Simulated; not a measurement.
# HfC: the spin part of the Knight shift

Wanted: spin susceptibility and spin part of the Knight shift of HfC, from the response to a Zeeman field.

Main program and level: unnamed code; DFT, PBE, plane-wave PAW, default files (PAW set soft_2), collinear spin, scalar-relativistic.

The database entry behind the starting cell differs from later determinations by our own check (about 0.2 % long), so it need not match the best structure at ambient conditions.

### Step 1. The starting structure

Symmetry: Fm-3m, No. 225, cubic system. Conventional cell: a = 4.650 Å, b = 4.650 Å, c = 4.650 Å, α = 90.00°, β = 90.00°, γ = 90.00°. Hf has 6 C at 2.33 Å nearest. Nearest to C lie 6 Hf at 2.33 Å. Farther neighbours are not listed.

As a file:

```cif
data_structure
_symmetry_space_group_name_H-M 'Fm-3m'
_symmetry_Int_Tables_number 225
_cell_length_a 4.6500
_cell_length_b 4.6500
_cell_length_c 4.6500
_cell_angle_alpha 90.000
_cell_angle_beta 90.000
_cell_angle_gamma 90.000
_cell_volume 100.54
loop_
_atom_site_label
_atom_site_type_symbol
_atom_site_symmetry_multiplicity
_atom_site_Wyckoff_symbol
_atom_site_fract_x
_atom_site_fract_y
_atom_site_fract_z
_atom_site_occupancy
Hf1 Hf 4 b 0.50000 0.00000 0.00000 1
C1 C 4 a 0.00000 0.00000 0.00000 1
```

The cell is an entry of the Crystallography Open Database; it need not be the form that is stable at ambient conditions.

### Step 2. Applying a field to the spins

A field acting on the spins alone polarises the electrons at the Fermi level, and through exchange the cores. The spin density that this leaves at a nucleus gives the contact field (2μ₀/3) μB ρ_s, and its ratio to B is the isotropic contact shift K; the spin-dipolar anisotropy is not included. The field, 200 T, is far above laboratory fields so that the moment stands clear of numerical noise; it splits the spins by 23 meV, against a smearing of 100 meV. The net moment comes from states near the Fermi level, so the mesh must be dense.

The input, input.yaml:

```yaml
crystal:
  lattice:
    - [0.0, 2.325, 2.325]
    - [2.325, 0.0, 2.325]
    - [2.325, 2.325, 0.0]
  atoms:
    - { symbol: Hf, position: [0.5, 0.5, 0.5] }
    - { symbol: C, position: [0.0, 0.0, 0.0] }
kpoints:
  mp_grid: { grid: [20, 20, 20] }
scf:
  lower_state_search: "off"
  occupations: { method: fermi_dirac, width: 0.1 }
  convergence: { dr2_threshold: 1.0e-10 }
hamiltonian:
  xc: pbe
output:
  efg: { contact_densities: true, quadrupole_moments_barn: { Hf: 3.365 } }
  forces: true
  dos: { de: 0.02 }
  write_density: true
  write_potential: true
  elf: true
  volumetric_format: npy
magnetization:
  spin_polarized: true
  magnetic_field: 200
```

Started as:

```
$ dft run input.yaml --threads 2 --pin off --max-ram 4096MiB --backend cpu --events-out ev --progress --plain --runs-dir out
```

Numbers of over 12 decimals in the logs are rounded to 6 here.

Log:

```text
[a pick of lines, long numbers rounded; other set-up, energy and force rows are left out]
Functional definition: PBE
Basis set: ecut = 420 eV, 531 PW (Γ), exchange–correlation on 48×48×48 points (8 copies of the dense FFT grid, shifted against one another)
Symmetry: 48 space group operations
k-points: 256 of 8000
SCF iter   1: F=—  HF=-15974.790792 eV  |F-HF|=—  |Δ(HF+E_count)|=         —  Δρ=4.65e-2 (↑4.65e-2 ↓4.65e-2)  dr2=2.98e0  dr2_m=8.75e-7  M=0.002 μB ∫|m|=0.002 μB  β_m=1.00  ethr=3.10e-3  ⟨swp⟩=4.8  Hψ=42204  notcnv=0
preconditioner: auto → Kerker (q_TF=auto, 2.810 Å⁻¹)  [metal: Δε(μ)=0.008 eV  Ē_g=18.434 eV  σ=0.100 eV  W_gap=0.02  n_scr=14 (ndim 8)  ℏωp=39.2 eV  f_vac=0.000  D(μ)=0.18/eV (n_scr^D=0)]
SCF iter   2: F=—  HF=-15974.366304 eV  |F-HF|=—  |Δ(HF+E_count)|=   4.24e-1  Δρ=2.81e-2 (↑2.81e-2 ↓2.80e-2)  dr2=1.04e0  dr2_m=2.07e-7  M=0.003 μB ∫|m|=0.003 μB  β_m=1.00  ethr=3.10e-3  ⟨swp⟩=2.0  Hψ=16576  notcnv=0  defer=265
SCF iter   3: F=—  HF=-15973.575842 eV  |F-HF|=—  |Δ(HF+E_count)|=   7.90e-1  Δρ=2.17e-2 (↑1.58e-2 ↓2.17e-2)  dr2=4.47e-2  dr2_m=6.06e-2  M=0.648 μB ∫|m|=0.648 μB  ethr=3.10e-3  ⟨swp⟩=2.0  Hψ=16272  notcnv=0  defer=240
SCF iter   4: F=—  HF=-15974.095450 eV  |F-HF|=—  |Δ(HF+E_count)|=         —  Δρ=1.84e-2 (↑1.84e-2 ↓1.56e-2)  dr2=4.62e-2  dr2_m=4.50e-2  M=0.055 μB ∫|m|=0.077 μB  β_m=0.30  ethr=1.49e-4  ⟨swp⟩=1.7  Hψ=12497  notcnv=0  defer=178
SCF iter   5: F=—  HF=-15974.117725 eV  |F-HF|=—  |Δ(HF+E_count)|=   2.23e-2  Δρ=1.37e-2 (↑1.37e-2 ↓1.17e-2)  dr2=2.93e-2  dr2_m=2.43e-2  M=0.041 μB ∫|m|=0.059 μB  β_m=0.30  ethr=1.49e-4  ⟨swp⟩=1.0  Hψ=10172  notcnv=0  defer=177
SCF iter   6: F=—  HF=-15974.133231 eV  |F-HF|=—  |Δ(HF+E_count)|=   1.55e-2  Δρ=7.97e-3 (↑7.35e-3 ↓7.97e-3)  dr2=1.29e-3  dr2_m=1.28e-2  M=0.031 μB ∫|m|=0.046 μB  β_m=0.30  ethr=9.78e-5  ⟨swp⟩=2.0  Hψ=20057  notcnv=0  defer=178
SCF iter   7: F=—  HF=-15974.146880 eV  |F-HF|=—  |Δ(HF+E_count)|=         —  Δρ=1.31e-3 (↑1.31e-3 ↓1.28e-3)  dr2=7.42e-4  dr2_m=1.80e-6  M=0.003 μB ∫|m|=0.003 μB  β_m=1.00  ethr=4.30e-6  ⟨swp⟩=5.3  Hψ=34379  notcnv=0  defer=15
SCF iter   8: F=—  HF=-15974.146784 eV  |F-HF|=—  |Δ(HF+E_count)|=   9.59e-5  Δρ=9.75e-4 (↑9.75e-4 ↓9.72e-4)  dr2=4.38e-4  dr2_m=8.61e-8  M=0.003 μB ∫|m|=0.003 μB  β_m=0.30  ethr=2.47e-6  ⟨swp⟩=1.0  Hψ=14363  notcnv=0  defer=15
SCF iter   9: F=—  HF=-15974.146641 eV  |F-HF|=—  |Δ(HF+E_count)|=   1.43e-4  Δρ=1.82e-4 (↑1.70e-4 ↓1.82e-4)  dr2=1.94e-5  dr2_m=6.20e-8  M=0.003 μB ∫|m|=0.003 μB  β_m=0.30  ethr=1.46e-6  ⟨swp⟩=2.0  Hψ=15917  notcnv=0  defer=16
SCF iter  10: F=—  HF=-15974.146648 eV  |F-HF|=—  |Δ(HF+E_count)|=   6.78e-6  Δρ=1.39e-4 (↑1.33e-4 ↓1.39e-4)  dr2=9.78e-6  dr2_m=3.92e-8  M=0.003 μB ∫|m|=0.003 μB  β_m=0.65  ethr=6.46e-8  ⟨swp⟩=1.8  Hψ=11683  notcnv=0  defer=18
SCF iter  11: F=—  HF=-15974.146654 eV  |F-HF|=—  |Δ(HF+E_count)|=   5.73e-6  Δρ=4.19e-5 (↑4.01e-5 ↓4.19e-5)  dr2=9.57e-7  dr2_m=5.15e-9  M=0.003 μB ∫|m|=0.003 μB  β_m=0.71  ethr=3.26e-8  ⟨swp⟩=2.0  Hψ=17648  notcnv=0  defer=18
SCF iter  12: F=—  HF=-15974.146655 eV  |F-HF|=—  |Δ(HF+E_count)|=   9.70e-7  Δρ=1.94e-5 (↑1.93e-5 ↓1.94e-5)  dr2=2.63e-7  dr2_m=3.52e-10  M=0.003 μB ∫|m|=0.003 μB  β_m=0.60  ethr=3.19e-9  ⟨swp⟩=2.3  Hψ=18114  notcnv=0  defer=18
SCF iter  13: F=—  HF=-15974.146655 eV  |F-HF|=—  |Δ(HF+E_count)|=   1.70e-7  Δρ=8.50e-6 (↑8.50e-6 ↓8.31e-6)  dr2=4.90e-8  dr2_m=2.49e-10  M=0.003 μB ∫|m|=0.003 μB  β_m=0.80  ethr=8.77e-10  ⟨swp⟩=2.0  Hψ=17751  notcnv=0  defer=18
SCF iter  14: F=—  HF=-15974.146655 eV  |F-HF|=—  |Δ(HF+E_count)|=   3.41e-8  Δρ=3.14e-6 (↑3.13e-6 ↓3.14e-6)  dr2=8.11e-9  dr2_m=5.94e-11  M=0.003 μB ∫|m|=0.003 μB  β_m=0.90  ethr=1.63e-10  ⟨swp⟩=2.1  Hψ=17832  notcnv=0  defer=18
SCF iter  15: F=—  HF=-15974.146655 eV  |F-HF|=—  |Δ(HF+E_count)|=  5.00e-10  Δρ=3.63e-7 (↑3.63e-7 ↓3.16e-7)  dr2=1.22e-10  dr2_m=3.35e-13  M=0.003 μB ∫|m|=0.003 μB  β_m=0.95  ethr=2.70e-11  ⟨swp⟩=2.3  Hψ=15807  notcnv=0  defer=18
SCF iter  16: F=-15974.146655 eV  HF=-15974.146655 eV  |F-HF|=5.46e-12  |Δ(HF+E_count)|=  2.00e-11  Δρ=6.66e-8 (↑6.66e-8 ↓6.59e-8)  dr2=2.17e-12  dr2_m=5.43e-15  M=0.003 μB ∫|m|=0.003 μB  ethr=1.00e-12  ⟨swp⟩=7.4  Hψ=52066  notcnv=0
SCF converged after 16 iterations
Magnetization: 0.0035 μB (15.0017 up, 14.9983 down)
Absolute magnetization: 0.0035 μB (∫|ρ↑−ρ↓|, with the PAW one-centre terms)
Per-site moments (μB) at R_I (Å): [(0.000351636, 0.959063), (0.00207939, 0.959063)]
Free energy (F): -15974.146655 eV
Fermi energy:    20.131420 eV
--- Forces (eV/Å), atoms counted from 1 ---
--- PAW observables at the nuclei: V_zz in 10²¹ V/m², potentials from the cell's mean, atoms counted from 1 ---
  atom   1  Hf V_zz =    +0.000000   η = 0.0000   by run symmetry: forbidden   C_q = +0.0000 MHz
            electrostatic potential = -14184.629953 V   contact ρ = 7528570.753744 e/Å³   contact ρ_s (e/Å³): all electrons -0.004595, valence -0.004432
  atom   2  C  V_zz =    -0.000000   η = 0.0000   by run symmetry: forbidden
            electrostatic potential = -427.564760 V   contact ρ = 869.117596 e/Å³   contact ρ_s (e/Å³): all electrons +0.000932, valence +0.002473
--- Band table (eV; the first three rows and the last of 512) ---
  k-point 0 ↑: bands = ["-41.0108", "-9.4656", "-9.4656", "-9.4656", "7.7839", "9.0266", "9.0350", "9.0350", "9.0350", "9.1159", "9.1159", "9.1159", "21.1556", "21.1556", "21.1556", "21.4788", "21.4788", "21.4788", "23.4790", "23.4790"]
  k-point 1 ↑: bands = ["-41.0098", "-9.4833", "-9.4673", "-9.4673", "7.8452", "9.0275", "9.0363", "9.0365", "9.0365", "9.1145", "9.1145", "9.1159", "20.5826", "20.7770", "20.7770", "21.6508", "21.6508", "21.8911", "23.8146", "23.8146"]
  k-point 2 ↑: bands = ["-41.0069", "-9.5344", "-9.4722", "-9.4722", "8.0245", "9.0302", "9.0408", "9.0408", "9.0421", "9.1105", "9.1105", "9.1161", "19.7644", "20.1471", "20.1471", "21.8934", "21.8934", "22.2748", "24.5857", "24.5857"]
  k-point 255 ↓: bands = ["-40.9335", "-9.8573", "-9.8573", "-9.6869", "9.0396", "9.0821", "9.0874", "9.0874", "9.1081", "9.1141", "9.1141", "10.5259", "17.1521", "17.4077", "17.4077", "23.8009", "23.8009", "26.8611", "27.1892", "28.3645"]
```

Wall time 26 s (2 threads of Arm Neoverse N1, shared host); peak memory 0.51 GiB; 48 s of CPU time.

The moment is 0.00347 μB a cell, a spin susceptibility of 4.85 × 10⁻⁶ emu per mole of atoms. With 7.769 T for 1 e/Å³:

```csv
site,nucleus,contact shift (ppm),from valence states,rest (mostly cores)
Hf,177Hf,-179,-172,-6.3
C,13C,36,96,-60
```

The split depends on the files: semicore shells that they treat as valence count in the first part.

### Step 3. Is the response linear?

The shift is a ratio that holds only while the moment grows in step with the field, so the field is doubled.

Edit input.yaml of step 2 so:

```diff
@@ -19,9 +19,4 @@
   forces: true
-  dos: { de: 0.02 }
-  write_density: true
-  write_potential: true
-  elf: true
-  volumetric_format: npy
 magnetization:
   spin_polarized: true
-  magnetic_field: 200
+  magnetic_field: 400
```

Log:

```text
[a pick of lines, long numbers rounded; other set-up, energy and force rows are left out]
[...]
Basis set: ecut = 420 eV, 531 PW (Γ), exchange–correlation on 48×48×48 points (8 copies of the dense FFT grid, shifted against one another)
Symmetry: 48 space group operations
k-points: 256 of 8000
[...]
SCF converged after 16 iterations
Magnetization: 0.0069 μB (15.0035 up, 14.9965 down)
Absolute magnetization: 0.0070 μB (∫|ρ↑−ρ↓|, with the PAW one-centre terms)
Per-site moments (μB) at R_I (Å): [(0.000704104, 0.959063), (0.00416215, 0.959063)]
Free energy (F): -15974.146715 eV
Fermi energy:    20.131434 eV
--- Forces (eV/Å), atoms counted from 1 ---
[...]
atom   1  Hf V_zz =    +0.000000   η = 0.0000   by run symmetry: forbidden   C_q = +0.0000 MHz
[...]
atom   2  C  V_zz =    -0.000000   η = 0.0000   by run symmetry: forbidden
[...]
```

Run time: 23 s. Hardware: 2 threads; peak memory 0.5 GiB.

The moment goes from 0.00347 to 0.00695 μB, a factor of 2.00, and the shift of Hf from -179 to -179 ppm. The response is linear on all sites, to 3 % of the larger of shift and valence part or 3 ppm; the largest move is -1 ppm, on Hf.

### Step 4. Other settings

Each row names what differs in the settings from the first run, the PAW files staying the same unless named (PBE, default files (PAW set soft_2), mesh 20×20×20, fermi dirac smearing of 0.1 eV, cutoff 420 eV, 200 T). Shifts in ppm; times on 2 threads of Arm Neoverse N1, shared host.

```csv
run,time,χ_s (10⁻⁶ emu/mol),Hf,C
first run,26 s,4.85,-179,36
volume × 1.040,24 s,4.88,-189,36
2000 T,30 s,4.97,-184,37
PBEsol,30 s,4.98,-189,31
fermi dirac 0.15 eV,27 s,5.23,-183,39
fermi dirac 0.025 eV,28 s,2.89,-22,34
```

### Step 5. Outcome

```yaml
177hf_contact_shift: -179 ppm
13c_contact_shift: 36 ppm
spin_susceptibility: 4.85 × 10⁻⁶ emu per mole of atoms
```

What this shows: The spin part of the Knight shift is -179 ppm on Hf and 36 ppm on C in the first run. For its size, with shifts under 60 ppm counted as 60, Hf moves most with the settings. Widening the smearing to 0.15 eV changes the shift of Hf by -5 ppm. No row of the table has a finer mesh on this cell, so the value may still hold a sampling error. Narrowing the smearing to 0.025 eV on the same mesh changes the shift of Hf by +157 ppm; a narrower smearing also needs a finer mesh, so this mixes a real change with noise. Another functional changes the shift of Hf by -11 ppm (PBEsol). Over the rows of this table on the first cell the shift spans -189 to -22 ppm on Hf and 31 to 39 ppm on C. 1 further run of this session (failed, refused or on trial settings) is not shown. The orbital shift is left out; on d- and f-block metals such as Hf it can be large. Spin-orbit coupling is missing.

[Logs are printed without paths, hosts, clocks, repeated set-up lines and the standing remarks that a program may print on its own settings, such as how far it seeks lower states.]

[Hosts, paths, dates, database ids (printed as entryN), source tags and the programs' standing remarks are cut or masked in the printed files.]
